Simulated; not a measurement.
## Charge state +1 of Cl_O in Al2O3 (R-3c)

Wanted: the geometry of Cl_O at charge +1 in Al2O3 (R-3c), and the states that it brings. We take a cell of 80 host atoms with 1 O taken out and 1 Cl put in.

Program: an electronic-structure code. Level of theory: plane-wave PAW DFT, PBEsol; relaxation and single points of a defect supercell at fixed charge in a uniform background. Results are calculated unless marked as measured.

## Step 1: Starting point

The cell holds 80 atoms: 32 Al, 47 O and 1 Cl. Its edges and angles: a = 10.278 Å, b = 10.278 Å, c = 10.278 Å, α = 55.3°, β = 55.3°, γ = 55.3°. It derives from Al2O3 (space group R-3c). Nearest the centre at fractional (0.625, 0.278, 0.472): Cl49 at 0.00 Å, Al2 at 1.86 Å, Al41 at 1.86 Å, Al53 at 1.97 Å, Al54 at 1.97 Å, O16 at 2.53 Å, O80 at 2.53 Å, O58 at 2.62 Å. The cell carries charge +1.

The host's dielectric constants go in as inputs: (3.29, 3.29, 3.26) for the electrons alone, (9.66, 9.66, 11.75) with the ions, from a response run on this crystal (DFPT, PBEsol) at that run's own cell.

The cell's shortest repeat is 9.5 Å.

## Step 2: Relaxation, PBEsol

Random displacements of about 0.05 Å break the site symmetry at the start, so that the relaxation can reach a distorted minimum if there is one. Forces are taken at one point at (¼, ¼, ¼). The cell holds 1 electron fewer than the neutral one, with a uniform background that keeps it neutral on the whole.

qp1.relax/input.yaml

```yaml
crystal:
  lattice:
    - [4.77330533, 2.75586912, 8.67524507]
    - [-4.77330533, 2.75586912, 8.67524507]
    - [0.0, -5.51173823, 8.67524507]
  atoms:
    - { symbol: Al, position: [0.3239766, 0.3239766, 0.3239766] }
    - { symbol: Al, position: [0.4260234, 0.4260234, 0.4260234] }
    - { symbol: Al, position: [0.0739766, 0.0739766, 0.0739766] }
    - { symbol: Al, position: [0.1760234, 0.1760234, 0.1760234] }
    - { symbol: O, position: [0.22208415, 0.02791585, 0.375] }
    - { symbol: O, position: [0.47208415, 0.125, 0.27791585] }
    - { symbol: O, position: [0.02791585, 0.375, 0.22208415] }
    - { symbol: O, position: [0.375, 0.22208415, 0.02791585] }
    - { symbol: O, position: [0.125, 0.27791585, 0.47208415] }
    - { symbol: O, position: [0.27791585, 0.47208415, 0.125] }
    - { symbol: Al, position: [0.3239766, 0.3239766, 0.8239766] }
    - { symbol: Al, position: [0.4260234, 0.4260234, 0.9260234] }
    - { symbol: Al, position: [0.0739766, 0.0739766, 0.5739766] }
    - { symbol: Al, position: [0.1760234, 0.1760234, 0.6760234] }
    - { symbol: O, position: [0.22208415, 0.02791585, 0.875] }
    - { symbol: O, position: [0.47208415, 0.125, 0.77791585] }
    - { symbol: O, position: [0.02791585, 0.375, 0.72208415] }
    - { symbol: O, position: [0.375, 0.22208415, 0.52791585] }
    - { symbol: O, position: [0.125, 0.27791585, 0.97208415] }
    - { symbol: O, position: [0.27791585, 0.47208415, 0.625] }
    - { symbol: Al, position: [0.3239766, 0.8239766, 0.3239766] }
    - { symbol: Al, position: [0.4260234, 0.9260234, 0.4260234] }
    - { symbol: Al, position: [0.0739766, 0.5739766, 0.0739766] }
    - { symbol: Al, position: [0.1760234, 0.6760234, 0.1760234] }
    - { symbol: O, position: [0.22208415, 0.52791585, 0.375] }
    - { symbol: O, position: [0.47208415, 0.625, 0.27791585] }
    - { symbol: O, position: [0.02791585, 0.875, 0.22208415] }
    - { symbol: O, position: [0.375, 0.72208415, 0.02791585] }
    - { symbol: O, position: [0.125, 0.77791585, 0.47208415] }
    - { symbol: O, position: [0.27791585, 0.97208415, 0.125] }
    - { symbol: Al, position: [0.3239766, 0.8239766, 0.8239766] }
    - { symbol: Al, position: [0.4260234, 0.9260234, 0.9260234] }
    - { symbol: Al, position: [0.0739766, 0.5739766, 0.5739766] }
    - { symbol: Al, position: [0.1760234, 0.6760234, 0.6760234] }
    - { symbol: O, position: [0.22208415, 0.52791585, 0.875] }
    - { symbol: O, position: [0.47208415, 0.625, 0.77791585] }
    - { symbol: O, position: [0.02791585, 0.875, 0.72208415] }
    - { symbol: O, position: [0.375, 0.72208415, 0.52791585] }
    - { symbol: O, position: [0.125, 0.77791585, 0.97208415] }
    - { symbol: O, position: [0.27791585, 0.97208415, 0.625] }
    - { symbol: Al, position: [0.8239766, 0.3239766, 0.3239766] }
    - { symbol: Al, position: [0.9260234, 0.4260234, 0.4260234] }
    - { symbol: Al, position: [0.5739766, 0.0739766, 0.0739766] }
    - { symbol: Al, position: [0.6760234, 0.1760234, 0.1760234] }
    - { symbol: O, position: [0.72208415, 0.02791585, 0.375] }
    - { symbol: O, position: [0.97208415, 0.125, 0.27791585] }
    - { symbol: O, position: [0.52791585, 0.375, 0.22208415] }
    - { symbol: O, position: [0.875, 0.22208415, 0.02791585] }
    - { symbol: Cl, position: [0.625, 0.27791585, 0.47208415] }
    - { symbol: O, position: [0.77791585, 0.47208415, 0.125] }
    - { symbol: Al, position: [0.8239766, 0.3239766, 0.8239766] }
    - { symbol: Al, position: [0.9260234, 0.4260234, 0.9260234] }
    - { symbol: Al, position: [0.5739766, 0.0739766, 0.5739766] }
    - { symbol: Al, position: [0.6760234, 0.1760234, 0.6760234] }
    - { symbol: O, position: [0.72208415, 0.02791585, 0.875] }
    - { symbol: O, position: [0.97208415, 0.125, 0.77791585] }
    - { symbol: O, position: [0.52791585, 0.375, 0.72208415] }
    - { symbol: O, position: [0.875, 0.22208415, 0.52791585] }
    - { symbol: O, position: [0.625, 0.27791585, 0.97208415] }
    - { symbol: O, position: [0.77791585, 0.47208415, 0.625] }
    - { symbol: Al, position: [0.8239766, 0.8239766, 0.3239766] }
    - { symbol: Al, position: [0.9260234, 0.9260234, 0.4260234] }
    - { symbol: Al, position: [0.5739766, 0.5739766, 0.0739766] }
    - { symbol: Al, position: [0.6760234, 0.6760234, 0.1760234] }
    - { symbol: O, position: [0.72208415, 0.52791585, 0.375] }
    - { symbol: O, position: [0.97208415, 0.625, 0.27791585] }
    - { symbol: O, position: [0.52791585, 0.875, 0.22208415] }
    - { symbol: O, position: [0.875, 0.72208415, 0.02791585] }
    - { symbol: O, position: [0.625, 0.77791585, 0.47208415] }
    - { symbol: O, position: [0.77791585, 0.97208415, 0.125] }
    - { symbol: Al, position: [0.8239766, 0.8239766, 0.8239766] }
    - { symbol: Al, position: [0.9260234, 0.9260234, 0.9260234] }
    - { symbol: Al, position: [0.5739766, 0.5739766, 0.5739766] }
    - { symbol: Al, position: [0.6760234, 0.6760234, 0.6760234] }
    - { symbol: O, position: [0.72208415, 0.52791585, 0.875] }
    - { symbol: O, position: [0.97208415, 0.625, 0.77791585] }
    - { symbol: O, position: [0.52791585, 0.875, 0.72208415] }
    - { symbol: O, position: [0.875, 0.72208415, 0.52791585] }
    - { symbol: O, position: [0.625, 0.77791585, 0.97208415] }
    - { symbol: O, position: [0.77791585, 0.97208415, 0.625] }
  host:
    repeats: [2, 2, 2]
    atoms:
      - { symbol: Al, position: [0.6479532, 0.6479532, 0.6479532] }
      - { symbol: Al, position: [0.8520468, 0.8520468, 0.8520468] }
      # ... 8 more atoms of the perfect host
total_charge: 1
basis:
  ecutwfc: 420
  xc_grid: 2
hamiltonian:
  xc: pbesol
  pseudopotentials: { kind: paw, paw: { folder: soft_1 }, xc_functional: pbe }
kpoints:
  mp_grid: { grid: [1, 1, 1], shift: [0.25, 0.25, 0.25] }
scf:
  occupations: { method: fixed }
  max_iter: 80
output:
  forces: true
  charged_corrections:
    epsilon: [3.29, 3.29, 3.26]
    static_epsilon: [9.66, 9.66, 11.75]
    defect_position: [0.625, 0.277916, 0.472084]
relax:
  f_tol: 0.02
  max_steps: 80
  random_displacement: { amplitude: 0.05, seed: 1316 }
checkpoint:
  write: "../qp1.relax.run"
  compress: false
  write_wavefunctions: true
  write_every: 100000
```

The run is started by

```sh
> dft run input.yaml --threads 4 --pin off --max-ram 7536MiB --backend cpu --events-out ev --progress --plain --runs-dir out
```

Numbers of over 12 decimals in the logs are rounded to 6 here.

The program printed:

```text
[... repeated set-up lines and file paths are left out, and long positions are rounded to six places ...]
Engine: dft, aarch64-unknown-linux-gnu
Pseudopotentials: kind: paw
Pseudopotential: Al, paw, valence charge 3, recommended cutoff 420 eV (normal), soft_1/Al.paw
Pseudopotential: O, paw, valence charge 6, recommended cutoff 420 eV (normal), soft_1/O.paw
Pseudopotential: Cl, paw, valence charge 7, recommended cutoff 420 eV (normal), soft_1/Cl.paw
Functional definition: PBEsol
  exchange = pbesol_x
  correlation = pbesol_c
Crystal: 80 atoms, lattice volume = 684.717 Å³
Basis set: ecut = 420 eV, 13355 PW (Γ), exchange–correlation on 144×144×144 points (8 copies of the dense FFT grid, shifted against one another)
Bands: 272, of which v1, the nominal top of the filled ones, is band 192 counted from 1 (191 counted from 0)
Symmetry: 1 space group operations
k-points: 1
Non-local potential: Al, projectors of the file, l = 0: 2, l = 1: 2, l = 2: 1
Non-local potential: O, projectors of the file, l = 0: 2, l = 1: 2, l = 2: 1
Non-local potential: Cl, projectors of the file, l = 0: 2, l = 1: 2, l = 2: 1
PAW form: soft (Blöchl's): semilocal exchange-correlation on the pseudo side does not see the compensation charge
PAW frozen core: Al, regenerated for the run's functional, and the local potential with it (the file was generated under x = pbe(κ = 0.804, μ = 0.219515), c = pbe(β = 0.066725))
PAW frozen core: O, regenerated for the run's functional, and the local potential with it (the file was generated under x = pbe(κ = 0.804, μ = 0.219515), c = pbe(β = 0.066725))
PAW frozen core: Cl, regenerated for the run's functional, and the local potential with it (the file was generated under x = pbe(κ = 0.804, μ = 0.219515), c = pbe(β = 0.066725))
PAW one-centre angular grid: Al, 110 points (default); XC on 64 Gauss nodes
PAW one-centre angular grid: O, 110 points (default); XC on 64 Gauss nodes
PAW one-centre angular grid: Cl, 110 points (default); XC on 64 Gauss nodes
Initial density: superposition of atomic densities (chi_scale 0.1, normalization cell, long waves kept (reshape's long-wave potential 0.07 eV rms))
Initial wavefunctions: pseudopotential atomic-orbital guess
Functional: x = pbesol(κ = 0.804, μ = 0.123457), c = pbesol(β = 0.046)
SCF iter   1: F=—  HF=-44361.362347 eV  |F-HF|=—  |Δ(HF+E_count)|=         —  Δρ=1.24e-1  dr2=1.01e2  ethr=3.10e-3  ⟨swp⟩=6.0  Hψ=842  notcnv=0  defer=76
preconditioner: auto → Resta (q_TF=auto, 2.478 Å⁻¹)  ε∞=3.3  [insulator: Δε(μ)=7.331 eV  Ē_g=18.299 eV  n_scr=174 (ndim 8)  ℏωp=27.8 eV  f_vac=0.000  ε∞_Penn≈3.3]
SCF iter   2: F=—  HF=-44333.746567 eV  |F-HF|=—  |Δ(HF+E_count)|=    2.76e1  Δρ=4.26e-2  dr2=6.41e0  ethr=3.10e-3  ⟨swp⟩=3.0  Hψ=485  notcnv=0  defer=77
SCF iter   3: F=—  HF=-44332.308045 eV  |F-HF|=—  |Δ(HF+E_count)|=    1.44e0  Δρ=2.14e-2  dr2=1.72e0  ethr=1.67e-3  ⟨swp⟩=2.0  Hψ=282  notcnv=0  defer=78
SCF iter   4: F=—  HF=-44331.989272 eV  |F-HF|=—  |Δ(HF+E_count)|=   3.19e-1  Δρ=2.13e-3  dr2=2.30e-2  ethr=4.47e-4  ⟨swp⟩=3.0  Hψ=283  notcnv=0  defer=78
SCF iter   5: F=—  HF=-44331.992571 eV  |F-HF|=—  |Δ(HF+E_count)|=   3.30e-3  Δρ=1.04e-3  dr2=4.96e-3  ethr=5.98e-6  ⟨swp⟩=3.0  Hψ=392  notcnv=0  defer=78
SCF iter   6: F=—  HF=-44331.993295 eV  |F-HF|=—  |Δ(HF+E_count)|=   7.24e-4  Δρ=2.64e-4  dr2=4.21e-4  ethr=1.29e-6  ⟨swp⟩=2.0  Hψ=387  notcnv=0  defer=78
SCF iter   7: F=—  HF=-44331.993375 eV  |F-HF|=—  |Δ(HF+E_count)|=   8.03e-5  Δρ=9.33e-5  dr2=4.78e-5  ethr=1.10e-7  ⟨swp⟩=2.0  Hψ=385  notcnv=0  defer=78
SCF iter   8: F=-44331.993373 eV  HF=-44331.993376 eV  |F-HF|=3.59e-6  |Δ(HF+E_count)|=   1.28e-6  Δρ=3.78e-5  dr2=8.56e-6  ethr=2.60e-9  ⟨swp⟩=4.0  Hψ=799  notcnv=0
SCF 1 converged in 8 iterations: F = -44331.993373 eV  dr2 = 8.56e-6
  greatest PAW one-centre occupation: 0.923 electrons in one spin orbital (limit 2), on the Cl atom at site 48 (counted from 0), in its partial waves of l = 0
relax step   1: F+E_penalty+E_count = -44331.99337275 eV  Δ(F+E_penalty+E_count) = +0.000e0 eV  max|allowed force component| = 1.159e1 eV/Å  Δτ_max = 0.0000 Å  (8 SCF iters, dr2 threshold 1.00e-5 eV, accepted)
[... the SCF cycles and remarks between the steps are left out from here to the last step ...]
relax step   2: F+E_penalty+E_count = -44336.53921048 eV  Δ(F+E_penalty+E_count) = -4.546e0 eV  max|allowed force component| = 3.990e0 eV/Å  Δτ_max = 0.1958 Å  (5 SCF iters, dr2 threshold 1.00e-4 eV, accepted)
relax step   3: F+E_penalty+E_count = -44338.15976223 eV  Δ(F+E_penalty+E_count) = -1.621e0 eV  max|allowed force component| = 4.328e-1 eV/Å  Δτ_max = 0.2000 Å  (6 SCF iters, dr2 threshold 1.00e-4 eV, accepted)
relax step   4: F+E_penalty+E_count = -44338.20701123 eV  Δ(F+E_penalty+E_count) = -4.725e-2 eV  max|allowed force component| = 8.965e-2 eV/Å  Δτ_max = 0.0366 Å  (5 SCF iters, dr2 threshold 1.17e-5 eV, accepted)
relax step   5: F+E_penalty+E_count = -44338.20933677 eV  Δ(F+E_penalty+E_count) = -2.326e-3 eV  max|allowed force component| = 2.064e-2 eV/Å  Δτ_max = 0.0039 Å  (5 SCF iters, dr2 threshold 5.02e-7 eV, accepted)
SCF iter   1: F=—  HF=-44338.208985 eV  |F-HF|=—  |Δ(HF+E_count)|=         —  Δρ=6.73e-5  dr2=3.79e-5  ethr=2.26e-7  ⟨swp⟩=4.0  Hψ=520  notcnv=0  defer=78
SCF iter   2: F=—  HF=-44338.209430 eV  |F-HF|=—  |Δ(HF+E_count)|=   4.45e-4  Δρ=3.60e-5  dr2=1.12e-5  ethr=9.87e-9  ⟨swp⟩=1.0  Hψ=280  notcnv=0  defer=76
SCF iter   3: F=—  HF=-44338.209427 eV  |F-HF|=—  |Δ(HF+E_count)|=   3.60e-6  Δρ=1.30e-5  dr2=9.27e-7  ethr=2.91e-9  ⟨swp⟩=2.0  Hψ=340  notcnv=0  defer=76
SCF iter   4: F=-44338.209426 eV  HF=-44338.209426 eV  |F-HF|=4.47e-8  |Δ(HF+E_count)|=   2.27e-7  Δρ=3.69e-6  dr2=8.52e-8  ethr=2.60e-11  ⟨swp⟩=3.0  Hψ=881  notcnv=0
SCF 6 converged in 4 iterations: F = -44338.209426 eV  dr2 = 8.52e-8
relax step   6: F+E_penalty+E_count = -44338.20942634 eV  Δ(F+E_penalty+E_count) = -8.958e-5 eV  max|allowed force component| = 1.559e-3 eV/Å  Δτ_max = 0.0012 Å  (4 SCF iters, accepted)
NSCF: frozen V_eff on 1 k-points
the band table was solved once a step of the walk had ended and its energy, with any forces and stress, was formed, with the checks that follow a solve (1413 applications of the Hamiltonian). They found nothing against the state; [...]
SCF converged after 4 iterations
Free energy (F): -44338.209426 eV
Harris-Foulkes:  -44338.209426 eV  (|F-HF|=4.47e-8)
Internal energy: -44338.209426 eV  (E = F + TS)
E sigma→0 (E₀):  -44338.209426 eV
Fermi energy:    7.697144 eV
--- Per-component energies (eV) ---
  E_band       = 510.496027
  E_kinetic    = 9080.067250
  E_local      = -15457.826371  (includes V_loc(G=0)·N_el)
  E_nonlocal   = 2807.478005
  E_hartree    = 5851.188378
  E_xc         = -4712.282845
  E_vxc        = -5435.269369  (∫ρ·V_xc dr)
  E_paw        = -22664.455498  (= ΣΔE_a)
  E_vpaw       = -2186.367580  (= ΣTr[D̂ρ^β])
  E_aug_tail   = 0.037340  (compensation charges beyond the density's cutoff)
  E_ewald      = -19244.765100
  E_core_change = 2.349414  (= ΣΔE_core)
  E_smearing   = -0.000000  (= −TS)
  E_closure    = -0.000000  (closes the sum)
  E_deformation_potential = 18.735224  (in the stress; not in F)
  Σ components = -44338.209426   (vs F -44338.209426, Δ=0.00e0)
--- Forces (eV/Å), atoms counted from 1 ---
  atom   1  Al     0.00024873    -0.00020177     0.00128020
  atom   2  Al    -0.00138536     0.00070483     0.00018725
  [... 13 atoms left out ...]
  atom  16  O      0.00038376    -0.00056679    -0.00001140
  [... 1 atom left out ...]
  atom  18  O      0.00067587     0.00029354     0.00065489
  [... 22 atoms left out ...]
  atom  41  Al     0.00010548     0.00084075     0.00049407
  [... 3 atoms left out ...]
  atom  45  O     -0.00029599    -0.00019044    -0.00005360
  [... 3 atoms left out ...]
  atom  49  Cl     0.00010740     0.00011445     0.00008015
  [... 3 atoms left out ...]
  atom  53  Al     0.00002568     0.00074051     0.00112182
  atom  54  Al    -0.00092475     0.00079688    -0.00155884
  [... 3 atoms left out ...]
  atom  58  O     -0.00044939    -0.00040859    -0.00089189
  [... 21 atoms left out ...]
  atom  80  O      0.00025996    -0.00076027     0.00005427
  max |Σ_I F_I| component: 1.53e-5 eV/Å
--- Charged-cell corrections in eV (Makov–Payne, q = +1.000 e, ε = [9.660, 9.660, 11.750]) ---
  F (periodic)     = -44338.209426  (uncorrected; the corrections below are reported, never added to it)
  E_corr1          = +0.228800  (monopole, q²α_M/2ε̄L, of the cell on which ε is isotropic)
  F Makov-Payne    = -44337.980627  (F + E_corr1; no measured alignment; for a localised charge, not one spread in a band: unchecked)
  no potential alignment in this run, which stands beside a crystal: run the host's input off dft write-host-input, and read the two finished runs by dft place-levels (neither reads a slab, a wire or a sheet, whose cell leaves a vacuum)
--- Band table (eV) ---
  k-point 0: bands = ["-11.4062", "-10.8883", "-10.5104", "-10.4305", [... 264 left out ...] "20.5762", "20.6721", "20.7094", "20.7205"]
--- Relaxed structure (6 steps of the walk, 6 accepted, 0 SCFs on fresh bases) ---
  F+E_penalty+E_count = -44338.20942634 eV   max|allowed force component| = 1.559e-3 eV/Å
  atoms:
    - { symbol: Al, position: [0.321300, 0.320708, 0.321499] }
    - { symbol: Al, position: [0.389543, 0.452282, 0.417149] }
    [... 13 atoms left out ...]
    - { symbol: O, position: [0.473129, 0.122691, 0.777211] }
    [... 1 atom left out ...]
    - { symbol: O, position: [0.370378, 0.223959, 0.527657] }
    [... 22 atoms left out ...]
    - { symbol: Al, position: [0.859764, 0.333159, 0.298008] }
    [... 3 atoms left out ...]
    - { symbol: O, position: [0.717707, 0.028704, 0.378623] }
    [... 3 atoms left out ...]
    - { symbol: Cl, position: [0.624654, 0.293775, 0.456531] }
    [... 3 atoms left out ...]
    - { symbol: Al, position: [0.564148, 0.059309, 0.584194] }
    - { symbol: Al, position: [0.685161, 0.166111, 0.690997] }
    [... 3 atoms left out ...]
    - { symbol: O, position: [0.878928, 0.222648, 0.526346] }
    [... 21 atoms left out ...]
    - { symbol: O, position: [0.776177, 0.973094, 0.627613] }
```

Run time: 48 s. Hardware: 4 threads of Arm Neoverse V1, shared host; peak memory 1.4 GiB; 3 min of CPU time.

The steps of the relaxation:

| step | energy less that of the first step (eV) | largest force component (eV/Å) |
| --- | --- | --- |
| 1 | 0.0000 | 11.5917 |
| 2 | -4.5458 | 3.9903 |
| 3 | -6.1664 | 0.4328 |
| 4 | -6.2136 | 0.0897 |
| 5 | -6.2160 | 0.0206 |
| 6 | -6.2161 | 0.0016 |

The atoms that moved most (Å, from the sites as typed, ahead of the random displacement, the mean shift of all atoms taken out):

| atom | dx | dy | dz | length |
| --- | --- | --- | --- | --- |
| Al41 | 0.129 | 0.269 | 0.165 | 0.341 |
| Al2 | -0.297 | 0.022 | -0.165 | 0.341 |
| Al54 | 0.093 | -0.083 | 0.124 | 0.176 |
| Al53 | 0.025 | -0.122 | -0.123 | 0.176 |
| Cl49 | -0.075 | 0.130 | 0.000 | 0.150 |
| O7 | 0.096 | 0.072 | 0.075 | 0.141 |
| O25 | -0.110 | -0.047 | -0.075 | 0.141 |
| Al4 | 0.088 | 0.043 | 0.011 | 0.099 |

The largest force component ends at 0.0016 eV/Å, within the tolerance of 0.02 eV/Å. The energy fell by 6.22 eV, counted from the randomly displaced start.

Neighbours of Cl49 at the end:

| atom | distance (Å) |
| --- | --- |
| Al2 | 2.131 |
| Al41 | 2.131 |
| Al53 | 2.257 |
| Al54 | 2.257 |
| O80 | 2.658 |
| O16 | 2.658 |
| O58 | 2.691 |
| O18 | 2.691 |
| O65 | 2.692 |
| O47 | 2.692 |

(Part 1 of 2 ends here.)

[Logs are printed without paths, hosts, clocks, repeated set-up lines and the standing remarks that a program may print on its own settings, such as how far it seeks lower states.]

[Hosts, paths, dates, database ids (printed as entryN), source tags and the programs' standing remarks are cut or masked in the printed files.]

[A defect's name tells the site on which it was built; relaxed atoms can leave that site.]

[For some hosts the program warned that the k-mesh of the response run may be too coarse for force constants and the static dielectric constant; such warnings are not shown here.]
